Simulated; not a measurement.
## Si_Mg in MgO (Fm-3m), charge −1

Wanted: the geometry of Si_Mg at charge −1 in MgO (Fm-3m), and the states that it brings. We take a cell of 54 host atoms with 1 Mg taken out and 1 Si put in.

Calculated with an electronic-structure code; plane-wave PAW DFT, r2SCAN; relaxation and single points of a defect supercell at fixed charge in a uniform background.

**1. The structure**

The cell holds 54 atoms: 26 Mg, 27 O and 1 Si. Its edges and angles: a = 8.925 Å, b = 8.925 Å, c = 8.925 Å, α = 60.0°, β = 60.0°, γ = 60.0°. It derives from MgO (space group Fm-3m). Nearest the centre at fractional (0.667, 0.667, 0.333): Si51 at 0.00 Å, O28 at 2.10 Å, O44 at 2.10 Å, O32 at 2.10 Å, O34 at 2.10 Å, O46 at 2.10 Å, O50 at 2.10 Å, Mg9 at 2.98 Å. The cell carries charge −1.

The host's dielectric constants go in as inputs: 3.24 for the electrons alone, 10.37 with the ions, from a response run on this crystal (DFPT, PBEsol) at that run's own cell.

The cell's shortest repeat is 8.9 Å.

Spin is on, and the cell's moment is fixed at 1 μB.

**2. Relaxing the atoms, r2SCAN**

Random displacements of about 0.05 Å break the site symmetry at the start, so that the relaxation can reach a distorted minimum if there is one. Forces are taken at one point at (¼, ¼, ¼). The cell holds 1 electron more than the neutral one, with a uniform background that keeps it neutral on the whole. The electron count is odd, so at least one spin is unpaired; this run locks the moment at 1 μB.

Contents of qm1_M1.relax/input.yaml:

```yaml
crystal:
  lattice:
    - [0.0, 6.31124291, 6.31124291]
    - [6.31124291, 0.0, 6.31124291]
    - [6.31124291, 6.31124291, 0.0]
  atoms:
    - { symbol: Mg, position: [0.0, 0.0, 0.0] }
    - { symbol: O, position: [0.16666667, 0.16666667, 0.16666667] }
    - { symbol: Mg, position: [0.0, 0.0, 0.33333333] }
    - { symbol: O, position: [0.16666667, 0.16666667, 0.5] }
    - { symbol: Mg, position: [0.0, 0.0, 0.66666667] }
    - { symbol: O, position: [0.16666667, 0.16666667, 0.83333333] }
    - { symbol: Mg, position: [0.0, 0.33333333, 0.0] }
    - { symbol: O, position: [0.16666667, 0.5, 0.16666667] }
    - { symbol: Mg, position: [0.0, 0.33333333, 0.33333333] }
    - { symbol: O, position: [0.16666667, 0.5, 0.5] }
    - { symbol: Mg, position: [0.0, 0.33333333, 0.66666667] }
    - { symbol: O, position: [0.16666667, 0.5, 0.83333333] }
    - { symbol: Mg, position: [0.0, 0.66666667, 0.0] }
    - { symbol: O, position: [0.16666667, 0.83333333, 0.16666667] }
    - { symbol: Mg, position: [0.0, 0.66666667, 0.33333333] }
    - { symbol: O, position: [0.16666667, 0.83333333, 0.5] }
    - { symbol: Mg, position: [0.0, 0.66666667, 0.66666667] }
    - { symbol: O, position: [0.16666667, 0.83333333, 0.83333333] }
    - { symbol: Mg, position: [0.33333333, 0.0, 0.0] }
    - { symbol: O, position: [0.5, 0.16666667, 0.16666667] }
    - { symbol: Mg, position: [0.33333333, 0.0, 0.33333333] }
    - { symbol: O, position: [0.5, 0.16666667, 0.5] }
    - { symbol: Mg, position: [0.33333333, 0.0, 0.66666667] }
    - { symbol: O, position: [0.5, 0.16666667, 0.83333333] }
    - { symbol: Mg, position: [0.33333333, 0.33333333, 0.0] }
    - { symbol: O, position: [0.5, 0.5, 0.16666667] }
    - { symbol: Mg, position: [0.33333333, 0.33333333, 0.33333333] }
    - { symbol: O, position: [0.5, 0.5, 0.5] }
    - { symbol: Mg, position: [0.33333333, 0.33333333, 0.66666667] }
    - { symbol: O, position: [0.5, 0.5, 0.83333333] }
    - { symbol: Mg, position: [0.33333333, 0.66666667, 0.0] }
    - { symbol: O, position: [0.5, 0.83333333, 0.16666667] }
    - { symbol: Mg, position: [0.33333333, 0.66666667, 0.33333333] }
    - { symbol: O, position: [0.5, 0.83333333, 0.5] }
    - { symbol: Mg, position: [0.33333333, 0.66666667, 0.66666667] }
    - { symbol: O, position: [0.5, 0.83333333, 0.83333333] }
    - { symbol: Mg, position: [0.66666667, 0.0, 0.0] }
    - { symbol: O, position: [0.83333333, 0.16666667, 0.16666667] }
    - { symbol: Mg, position: [0.66666667, 0.0, 0.33333333] }
    - { symbol: O, position: [0.83333333, 0.16666667, 0.5] }
    - { symbol: Mg, position: [0.66666667, 0.0, 0.66666667] }
    - { symbol: O, position: [0.83333333, 0.16666667, 0.83333333] }
    - { symbol: Mg, position: [0.66666667, 0.33333333, 0.0] }
    - { symbol: O, position: [0.83333333, 0.5, 0.16666667] }
    - { symbol: Mg, position: [0.66666667, 0.33333333, 0.33333333] }
    - { symbol: O, position: [0.83333333, 0.5, 0.5] }
    - { symbol: Mg, position: [0.66666667, 0.33333333, 0.66666667] }
    - { symbol: O, position: [0.83333333, 0.5, 0.83333333] }
    - { symbol: Mg, position: [0.66666667, 0.66666667, 0.0] }
    - { symbol: O, position: [0.83333333, 0.83333333, 0.16666667] }
    - { symbol: Si, position: [0.66666667, 0.66666667, 0.33333333] }
    - { symbol: O, position: [0.83333333, 0.83333333, 0.5] }
    - { symbol: Mg, position: [0.66666667, 0.66666667, 0.66666667] }
    - { symbol: O, position: [0.83333333, 0.83333333, 0.83333333] }
  host:
    repeats: [3, 3, 3]
    atoms:
      - { symbol: Mg, position: [0.0, 0.0, 0.0] }
      - { symbol: O, position: [0.5, 0.5, 0.5] }
total_charge: -1
basis:
  ecutwfc: 500
  xc_grid: 2
hamiltonian:
  xc: r2scan
  pseudopotentials: { kind: paw, paw: { folder: soft_1 } }
kpoints:
  mp_grid: { grid: [1, 1, 1], shift: [0.25, 0.25, 0.25] }
magnetization:
  spin_polarized: true
  initial_magnetization: 1
  spin_locking: { lock_magnetization: hard }
scf:
  occupations: { method: fixed }
  max_iter: 100
output:
  forces: true
  charged_corrections:
    epsilon: 3.24
    static_epsilon: 10.37
    defect_position: [0.666667, 0.666667, 0.333333]
relax:
  f_tol: 0.02
  max_steps: 80
  random_displacement: { amplitude: 0.05, seed: 534 }
checkpoint:
  write: "../qm1_M1.relax.run"
  compress: false
  write_wavefunctions: true
  write_every: 100000
```

On the command line:

```bash
$ dft run input.yaml --threads 4 --pin off --max-ram 7536MiB --backend cpu --events-out ev --progress --plain --runs-dir out
```

Numbers of over 12 decimals in the logs are rounded to 6 here.

The program printed:

```text
[... repeated set-up lines and file paths are left out, and long positions are rounded to six places ...]
Warning: This run holds its total moment fixed (magnetization.spin_locking.lock_magnetization: hard) and mixes its density by anderson or broyden (scf.mixing.algorithm, typed or taken by auto). [...]
Engine: dft, aarch64-unknown-linux-gnu
Pseudopotentials: kind: paw
Pseudopotential: Mg, paw, valence charge 10, recommended cutoff 500 eV (meta_gga), soft_1/Mg.paw
Pseudopotential: O, paw, valence charge 6, recommended cutoff 500 eV (meta_gga), soft_1/O.paw
Pseudopotential: Si, paw, valence charge 4, recommended cutoff 500 eV (meta_gga), soft_1/Si.paw
Functional definition: r2SCAN
  parameter k0 = 0.174
  parameter k1 = 0.065
  parameter a1 = 4.9479
  exchange = r2scan_x(k0 = k0, k1 = k1, a1 = a1)
  correlation = r2scan_c
Crystal: 54 atoms, lattice volume = 502.776 Å³
Basis set: ecut = 500 eV, 12675 PW (Γ), exchange–correlation on 144×144×144 points (8 copies of the dense FFT grid, shifted against one another)
Bands: 268, of which v1, the nominal top of the filled ones, is band 214 counted from 1 (213 counted from 0)
Symmetry: 1 space group operations
k-points: 1
Non-local potential: Mg, projectors of the file, l = 0: 3, l = 1: 2, l = 2: 1
Non-local potential: O, projectors of the file, l = 0: 2, l = 1: 2, l = 2: 1
Non-local potential: Si, projectors of the file, l = 0: 2, l = 1: 2, l = 2: 1
PAW form: soft (Blöchl's): semilocal exchange-correlation on the pseudo side does not see the compensation charge
PAW frozen core: Mg, regenerated for the run's functional (the file was generated under x = pbe(κ = 0.804, μ = 0.219515), c = pbe(β = 0.066725))
PAW frozen core: O, regenerated for the run's functional (the file was generated under x = pbe(κ = 0.804, μ = 0.219515), c = pbe(β = 0.066725))
PAW frozen core: Si, regenerated for the run's functional (the file was generated under x = pbe(κ = 0.804, μ = 0.219515), c = pbe(β = 0.066725))
PAW one-centre angular grid: Mg, 302 points (default); XC on 224 Gauss nodes
PAW one-centre angular grid: O, 302 points (default); XC on 160 Gauss nodes
PAW one-centre angular grid: Si, 302 points (default); XC on 160 Gauss nodes
Initial density: superposition of atomic densities (chi_scale 0.1, normalization cell, long waves kept (reshape's long-wave potential 0.17 eV rms))
Starting moments: Σ|m| = 1 μB on 54 of 54 sites
Initial wavefunctions: pseudopotential atomic-orbital guess
Functional: x = r2scan, c = r2scan; τ floored in thin density (d = 2e-4 eV/Å³)
SCF iter   1: F=—  HF=-66134.768326 eV  |F-HF|=—  |Δ(HF+E_count)|=         —  Δρ=3.89e-2 (↑3.48e-2 ↓3.89e-2)  dr2=1.78e1  dr2_τ=4.92e-1  dr2_m=3.96e-2  M=1.000 μB ∫|m|=1.002 μB  β_m=1.20  ethr=3.10e-3  ⟨swp⟩=4.0  Hψ=1550  notcnv=0  defer=98
preconditioner: auto → Resta (q_TF=auto, 2.655 Å⁻¹)  ε∞=3.1  [insulator: Δε(μ)=1.145 eV  Ē_g=16.958 eV  n_scr=168 (ndim 8)  ℏωp=24.4 eV  f_vac=0.000  ε∞_Penn≈3.1]
spin=Collinear: Resta preconditioning applied to the charge; magnetization (m = ρ↑ − ρ↓) channel mixes plain (no charge-response kernel on spin).
SCF iter   2: F=—  HF=-66140.208423 eV  |F-HF|=—  |Δ(HF+E_count)|=    5.44e0  Δρ=2.61e-2 (↑2.61e-2 ↓2.55e-2)  dr2=8.45e0  dr2_τ=7.78e-2  dr2_m=4.63e-3  M=1.000 μB ∫|m|=1.050 μB  β_m=1.20  ethr=3.10e-3  ⟨swp⟩=3.0  Hψ=955  notcnv=0  defer=101  κ⁻¹=1.0e0(r=1)
SCF iter   3: F=—  HF=-66143.434376 eV  |F-HF|=—  |Δ(HF+E_count)|=    3.23e0  Δρ=1.07e-2 (↑1.00e-2 ↓1.07e-2)  dr2=1.33e0  dr2_τ=2.48e-2  dr2_m=4.85e-3  M=1.000 μB ∫|m|=1.061 μB  β_m=1.20  ethr=1.98e-3  ⟨swp⟩=3.0  Hψ=833  notcnv=0  defer=103  κ⁻¹=1.1e-1(r=2)
SCF iter   4: F=—  HF=-66144.546726 eV  |F-HF|=—  |Δ(HF+E_count)|=    1.11e0  Δρ=4.39e-3 (↑4.39e-3 ↓4.38e-3)  dr2=2.44e-1  dr2_τ=4.33e-3  dr2_m=1.56e-3  M=1.000 μB ∫|m|=1.049 μB  β_m=1.20  ethr=3.12e-4  ⟨swp⟩=3.0  Hψ=953  notcnv=0  defer=104  κ⁻¹=1.4e-2(r=3)
SCF iter   5: F=—  HF=-66144.692540 eV  |F-HF|=—  |Δ(HF+E_count)|=   1.46e-1  Δρ=1.74e-3 (↑1.74e-3 ↓1.61e-3)  dr2=3.20e-2  dr2_τ=4.93e-4  dr2_m=1.16e-3  M=1.000 μB ∫|m|=1.040 μB  β_m=1.20  ethr=5.72e-5  ⟨swp⟩=3.0  Hψ=607  notcnv=0  defer=105  κ⁻¹=3.9e-3(r=4)
SCF iter   6: F=—  HF=-66144.709397 eV  |F-HF|=—  |Δ(HF+E_count)|=   1.69e-2  Δρ=6.48e-4 (↑5.61e-4 ↓6.48e-4)  dr2=3.50e-3  dr2_τ=8.06e-5  dr2_m=6.78e-5  M=1.000 μB ∫|m|=1.040 μB  β_m=1.20  ethr=7.49e-6  ⟨swp⟩=2.5  Hψ=937  notcnv=0  defer=105  κ⁻¹=6.5e-4(r=5)
SCF iter   7: F=—  HF=-66144.714613 eV  |F-HF|=—  |Δ(HF+E_count)|=   5.22e-3  Δρ=3.11e-4 (↑3.11e-4 ↓3.03e-4)  dr2=8.48e-4  dr2_τ=2.40e-5  dr2_m=8.25e-6  M=1.000 μB ∫|m|=1.039 μB  β_m=1.20  ethr=8.19e-7  ⟨swp⟩=2.0  Hψ=726  notcnv=0  defer=105  κ⁻¹=6.0e-5(r=6)
SCF iter   8: F=—  HF=-66144.716645 eV  |F-HF|=—  |Δ(HF+E_count)|=   2.03e-3  Δρ=1.57e-4 (↑1.53e-4 ↓1.57e-4)  dr2=2.47e-4  dr2_τ=6.41e-6  dr2_m=1.36e-6  M=1.000 μB ∫|m|=1.038 μB  β_m=1.20  ethr=1.99e-7  ⟨swp⟩=2.5  Hψ=760  notcnv=0  defer=105  κ⁻¹=1.7e-5(r=7)
SCF iter   9: F=—  HF=-66144.717239 eV  |F-HF|=—  |Δ(HF+E_count)|=   5.95e-4  Δρ=3.65e-5 (↑3.65e-5 ↓3.38e-5)  dr2=1.30e-5  dr2_τ=2.79e-7  dr2_m=4.99e-7  M=1.000 μB ∫|m|=1.038 μB  β_m=1.20  ethr=5.78e-8  ⟨swp⟩=2.0  Hψ=862  notcnv=0  defer=105  κ⁻¹=3.0e-6(r=8)
SCF iter  10: F=-66144.717263 eV  HF=-66144.717255 eV  |F-HF|=8.19e-6  |Δ(HF+E_count)|=   1.56e-5  Δρ=1.98e-5 (↑1.91e-5 ↓1.98e-5)  dr2=3.53e-6  dr2_τ=7.97e-8  dr2_m=2.22e-8  M=1.000 μB ∫|m|=1.038 μB  ethr=2.34e-9  ⟨swp⟩=4.0  Hψ=1193  notcnv=0
SCF 1 converged in 10 iterations: F = -66144.717263 eV  dr2 = 3.53e-6
  greatest PAW one-centre occupation: 1.000 electrons in one spin orbital (limit 2), on the Mg atom at site 22 (counted from 0), in its partial waves of l = 0
relax step   1: F+E_penalty+E_count = -66144.71726297 eV  Δ(F+E_penalty+E_count) = +0.000e0 eV  max|allowed force component| = 1.215e0 eV/Å  Δτ_max = 0.0000 Å  (10 SCF iters, dr2 threshold 1.00e-5 eV, accepted)
[... the SCF cycles and remarks between the steps are left out from here to the last step ...]
relax step   2: F+E_penalty+E_count = -66145.52500721 eV  Δ(F+E_penalty+E_count) = -8.077e-1 eV  max|allowed force component| = 6.510e-1 eV/Å  Δτ_max = 0.0681 Å  (7 SCF iters, dr2 threshold 9.22e-5 eV, accepted)
relax step   3: F+E_penalty+E_count = -66145.80887960 eV  Δ(F+E_penalty+E_count) = -2.839e-1 eV  max|allowed force component| = 5.115e-1 eV/Å  Δτ_max = 0.2000 Å  (10 SCF iters, dr2 threshold 2.65e-5 eV, accepted)
[...]
SCF iter   1: F=—  HF=-66146.132988 eV  |F-HF|=—  |Δ(HF+E_count)|=         —  Δρ=1.69e-4 (↑1.68e-4 ↓1.69e-4)  dr2=2.80e-4  dr2_τ=1.63e-3  dr2_m=1.78e-6  M=1.000 μB ∫|m|=1.035 μB  β_m=1.20  ethr=9.47e-7  ⟨swp⟩=5.0  Hψ=956  notcnv=0  defer=105
SCF iter   2: F=—  HF=-66146.132987 eV  |F-HF|=—  |Δ(HF+E_count)|=   1.40e-6  Δρ=1.18e-4 (↑1.18e-4 ↓1.17e-4)  dr2=1.41e-4  dr2_τ=3.94e-6  dr2_m=5.79e-8  M=1.000 μB ∫|m|=1.035 μB  β_m=1.20  ethr=6.56e-8  ⟨swp⟩=2.0  Hψ=963  notcnv=0  defer=105  κ⁻¹=1.0e0(r=1)
SCF iter   3: F=—  HF=-66146.133014 eV  |F-HF|=—  |Δ(HF+E_count)|=   2.74e-5  Δρ=6.83e-5 (↑6.77e-5 ↓6.83e-5)  dr2=4.72e-5  dr2_τ=1.30e-6  dr2_m=2.06e-8  M=1.000 μB ∫|m|=1.035 μB  β_m=1.20  ethr=3.31e-8  ⟨swp⟩=2.0  Hψ=600  notcnv=0  defer=100  κ⁻¹=1.7e-2(r=2)
SCF iter   4: F=—  HF=-66146.133592 eV  |F-HF|=—  |Δ(HF+E_count)|=   5.78e-4  Δρ=1.41e-5 (↑1.41e-5 ↓1.40e-5)  dr2=2.39e-6  dr2_τ=4.53e-8  dr2_m=1.07e-8  M=1.000 μB ∫|m|=1.035 μB  β_m=1.20  ethr=1.11e-8  ⟨swp⟩=2.0  Hψ=857  notcnv=0  defer=100  κ⁻¹=6.7e-4(r=3)
SCF iter   5: F=—  HF=-66146.133594 eV  |F-HF|=—  |Δ(HF+E_count)|=   1.32e-6  Δρ=7.23e-6 (↑7.23e-6 ↓6.56e-6)  dr2=4.94e-7  dr2_τ=9.69e-9  dr2_m=5.22e-9  M=1.000 μB ∫|m|=1.035 μB  β_m=1.20  ethr=5.59e-10  ⟨swp⟩=2.0  Hψ=856  notcnv=0  defer=100  κ⁻¹=1.3e-4(r=4)
SCF iter   6: F=—  HF=-66146.133594 eV  |F-HF|=—  |Δ(HF+E_count)|=   1.99e-7  Δρ=4.09e-6 (↑3.59e-6 ↓4.09e-6)  dr2=1.57e-7  dr2_τ=3.15e-9  dr2_m=2.30e-9  M=1.000 μB ∫|m|=1.035 μB  β_m=1.20  ethr=1.16e-10  ⟨swp⟩=2.0  Hψ=601  notcnv=0  defer=100  κ⁻¹=4.1e-5(r=5)
SCF iter   7: F=-66146.133594 eV  HF=-66146.133594 eV  |F-HF|=9.71e-9  |Δ(HF+E_count)|=   9.51e-8  Δρ=1.03e-6 (↑1.03e-6 ↓9.86e-7)  dr2=1.34e-8  dr2_τ=2.59e-10  dr2_m=3.74e-10  M=1.000 μB ∫|m|=1.035 μB  ethr=2.34e-11  ⟨swp⟩=3.0  Hψ=1395  notcnv=0
SCF 14 converged in 7 iterations: F = -66146.133594 eV  dr2 = 1.34e-8
relax step  14: F+E_penalty+E_count = -66146.13359392 eV  Δ(F+E_penalty+E_count) = -8.900e-4 eV  max|allowed force component| = 1.218e-2 eV/Å  Δτ_max = 0.0065 Å  (7 SCF iters, accepted)
NSCF: frozen V_eff on 1 k-points
the band table was solved once a step of the walk had ended and its energy, with any forces and stress, was formed, with the checks that follow a solve (2217 applications of the Hamiltonian). They found nothing against the state; [...]
iter 1 solved again at ethr=3.11e-12 eV; its pass at ethr=3.10e-3 eV (dr2=1.33e-8 eV) is discarded
SCF iter   1: F=—  HF=-66146.133594 eV  |F-HF|=—  |Δ(HF+E_count)|=         —  Δρ=1.03e-6 (↑1.03e-6 ↓9.85e-7)  dr2=1.34e-8  dr2_τ=2.59e-10  dr2_m=3.74e-10  M=1.000 μB ∫|m|=1.035 μB  β_m=1.20  ethr=3.11e-12  ⟨swp⟩=2.0  Hψ=1687  notcnv=0
SCF iter   2: F=-66146.133594 eV  HF=-66146.133594 eV  |F-HF|=5.47e-9  |Δ(HF+E_count)|=   5.92e-9  Δρ=7.23e-7 (↑7.19e-7 ↓7.23e-7)  dr2=7.65e-9  dr2_τ=1.22e-10  dr2_m=1.98e-11  M=1.000 μB ∫|m|=1.035 μB  ethr=3.11e-12  ⟨swp⟩=2.0  Hψ=971  notcnv=0
SCF 15 converged in 2 iterations: F = -66146.133594 eV  dr2 = 7.65e-9
NSCF: frozen V_eff on 1 k-points
the band table was solved once a step of the walk had ended and its energy, with any forces and stress, was formed, with the checks that follow a solve (1568 applications of the Hamiltonian). They found nothing against the state; [...]
SCF converged after 2 iterations
Stability not checked: this state was not tested for a lower state beside it, because the mixer in use, unlike msr1, does not test its closes by its own steps (another_mixer; see scf.mixing.algorithm and scf.lower_state_search)
Magnetization: 1.0000 μB (214.0000 up, 213.0000 down)
Absolute magnetization: 1.0357 μB (∫|ρ↑−ρ↓|, with the PAW one-centre terms)
Spin contamination: 0.0004 ħ² per cell (⟨S²⟩ above its minimum at these occupations)
Per-site moments (μB) at R_I (Å): [(0.00232531, 0.795287), (0.00839151, 0.831856), (0.0058999, 0.860051), [... 51 left out ...]
Free energy (F): -66146.133594 eV
Harris-Foulkes:  -66146.133594 eV  (|F-HF|=5.47e-9)
Internal energy: -66146.133594 eV  (E = F + TS)
E sigma→0 (E₀):  -66146.133594 eV
Fermi energy:    13.987149 (↑ 13.987149, ↓ 11.501968) eV
--- Per-component energies (eV) ---
  E_band       = -8087.647210
  E_kinetic    = 6603.264596
  E_local      = -44985.635740  (includes V_loc(G=0)·N_el)
  E_nonlocal   = 6492.952626
  E_hartree    = 15076.553007
  E_xc         = -2705.963446
  E_vxc        = -3873.775389  (∫ρ·V_xc dr)
  E_paw        = -12881.284488  (= ΣΔE_a)
  E_vpaw       = -2723.881099  (= ΣTr[D̂ρ^β])
  E_aug_tail   = 0.007135  (compensation charges beyond the density's cutoff)
  E_vtau       = 246.315086  (kinetic-family band-sum trace: ∫τ·v_τ [+ j·A + Jᵃ·Aᵃ] dr)
  E_ewald      = -33744.407031
  E_core_change = -1.620253  (= ΣΔE_core)
  E_smearing   = -0.000000  (= −TS)
  E_closure    = -0.000000  (closes the sum)
  E_deformation_potential = -18.355184  (in the stress; not in F)
  Σ components = -66146.133594   (vs F -66146.133594, Δ=0.00e0)
--- Forces (eV/Å), atoms counted from 1 ---
  atom   1  Mg    -0.00188604     0.00253311     0.00478025
  atom   2  O     -0.00217045    -0.00345579    -0.00281946
  [... 25 atoms left out ...]
  atom  28  O      0.00857275    -0.00218098    -0.00189267
  [... 3 atoms left out ...]
  atom  32  O     -0.00437642     0.00367007    -0.00428308
  [... 1 atom left out ...]
  atom  34  O     -0.00433628     0.00196708    -0.00593470
  atom  35  Mg    -0.00295537     0.00346000     0.00028227
  [... 8 atoms left out ...]
  atom  44  O     -0.01057914    -0.00224794     0.00751000
  [... 1 atom left out ...]
  atom  46  O      0.00168753    -0.00008524     0.00106818
  atom  47  Mg     0.00081479    -0.00326716     0.00228573
  [... 2 atoms left out ...]
  atom  50  O     -0.00638322     0.00411123    -0.00595355
  atom  51  Si     0.00336976     0.00280066    -0.00980444
  [... 1 atom left out ...]
  atom  53  Mg    -0.00066878    -0.00193610    -0.00292590
  [... 1 atom left out ...]
  max |Σ_I F_I| component: 2.05e-3 eV/Å
--- Charged-cell corrections in eV (Makov–Payne, q = -1.000 e, ε = 10.370) ---
  F (periodic)     = -66146.133594  (uncorrected; the corrections below are reported, never added to it)
  E_corr1          = +0.252188  (monopole, q²α_M/2εL)
  F Makov-Payne    = -66145.881406  (F + E_corr1; no measured alignment; for a localised charge, not one spread in a band: unchecked)
  no potential alignment in this run, which stands beside a crystal: run the host's input off dft write-host-input, and read the two finished runs by dft place-levels (neither reads a slab, a wire or a sheet, whose cell leaves a vacuum)
--- Band table (eV) ---
  k-point 0 ↑: bands = ["-67.4031", "-67.4012", "-67.4005", "-67.2849", [... 260 left out ...] "21.1747", "21.2629", "21.3386", "21.3739"]
  k-point 0 ↓: bands = ["-67.3976", "-67.3956", "-67.3949", "-67.2801", [... 260 left out ...] "21.2488", "21.3414", "21.4099", "21.4331"]
--- Relaxed structure (14 steps of the walk, 11 accepted, 0 SCFs on fresh bases) ---
  F+E_penalty+E_count = -66146.13359392 eV   max|allowed force component| = 1.218e-2 eV/Å
  atoms:
    - { symbol: Mg, position: [0.002948, 0.007593, -0.005572] }
    - { symbol: O, position: [0.163927, 0.170100, 0.164915] }
    [... 25 atoms left out ...]
    - { symbol: O, position: [0.518481, 0.493578, 0.494733] }
    [... 3 atoms left out ...]
    - { symbol: O, position: [0.480869, 0.850088, 0.147294] }
    [... 1 atom left out ...]
    - { symbol: O, position: [0.479893, 0.849420, 0.522095] }
    - { symbol: Mg, position: [0.332831, 0.673522, 0.668001] }
    [... 8 atoms left out ...]
    - { symbol: O, position: [0.828264, 0.493648, 0.184956] }
    [... 1 atom left out ...]
    - { symbol: O, position: [0.827644, 0.491995, 0.494044] }
    - { symbol: Mg, position: [0.667758, 0.319888, 0.677606] }
    [... 2 atoms left out ...]
    - { symbol: O, position: [0.855698, 0.849462, 0.146266] }
    - { symbol: Si, position: [0.681696, 0.622534, 0.348004] }
    [... 1 atom left out ...]
    - { symbol: Mg, position: [0.658323, 0.673662, 0.667828] }
    [... 1 atom left out ...]
```

Elapsed: 6.3 min, on 4 threads of Arm Neoverse V1, shared host; peak memory 2.4 GiB.

Step by step:

| step | energy less that of the first step (eV) | largest force component (eV/Å) |
| --- | --- | --- |
| 1 | 0.0000 | 1.2148 |
| 2 | -0.8077 | 0.6510 |
| 3 | -1.0916 | 0.5115 |
| 4 | -1.0399 | 0.9136 |
| 5 | -1.2628 | 0.1718 |
| 6 | -1.2869 | 0.2148 |
| 7 | -1.3063 | 0.3515 |
| 8 | -1.2834 | 1.0145 |
| 9 | -1.3391 | 0.3555 |
| 10 | -1.3759 | 0.4244 |
| 11 | -1.2851 | 0.5203 |
| 12 | -1.4142 | 0.0977 |
| 13 | -1.4154 | 0.0584 |
| 14 | -1.4163 | 0.0122 |

Relaxation steps 4, 8, 11 were tried and not accepted.

The atoms that moved most (Å, from the sites as typed, ahead of the random displacement, the mean shift of all atoms taken out):

| atom | dx | dy | dz | length |
| --- | --- | --- | --- | --- |
| Si51 | -0.184 | 0.189 | -0.183 | 0.322 |
| O50 | -0.025 | 0.014 | 0.243 | 0.245 |
| O34 | 0.243 | 0.014 | -0.025 | 0.244 |
| O32 | -0.015 | -0.241 | -0.015 | 0.242 |
| O46 | -0.086 | -0.072 | -0.086 | 0.141 |
| O44 | 0.077 | 0.085 | -0.072 | 0.136 |
| O28 | -0.072 | 0.085 | 0.076 | 0.135 |
| Mg47 | -0.014 | 0.078 | -0.078 | 0.111 |

The largest force component ends at 0.0122 eV/Å, within the tolerance of 0.02 eV/Å. The energy fell by 1.42 eV, counted from the randomly displaced start.

Neighbours of Si51 at the end:

| atom | distance (Å) |
| --- | --- |
| O46 | 1.848 |
| O44 | 1.849 |
| O28 | 1.850 |
| O50 | 2.541 |
| O34 | 2.542 |
| O32 | 2.545 |
| Mg9 | 2.826 |
| Mg47 | 2.827 |
| Mg45 | 2.829 |

(Continued in part 2 of 2.)

[Logs are printed without paths, hosts, clocks, repeated set-up lines and the standing remarks that a program may print on its own settings, such as how far it seeks lower states.]

[Hosts, paths, dates, database ids (printed as entryN), source tags and the programs' standing remarks are cut or masked in the printed files.]

[A defect's name tells the site on which it was built; relaxed atoms can leave that site.]

[For some hosts the program warned that the k-mesh of the response run may be too coarse for force constants and the static dielectric constant; such warnings are not shown here.]
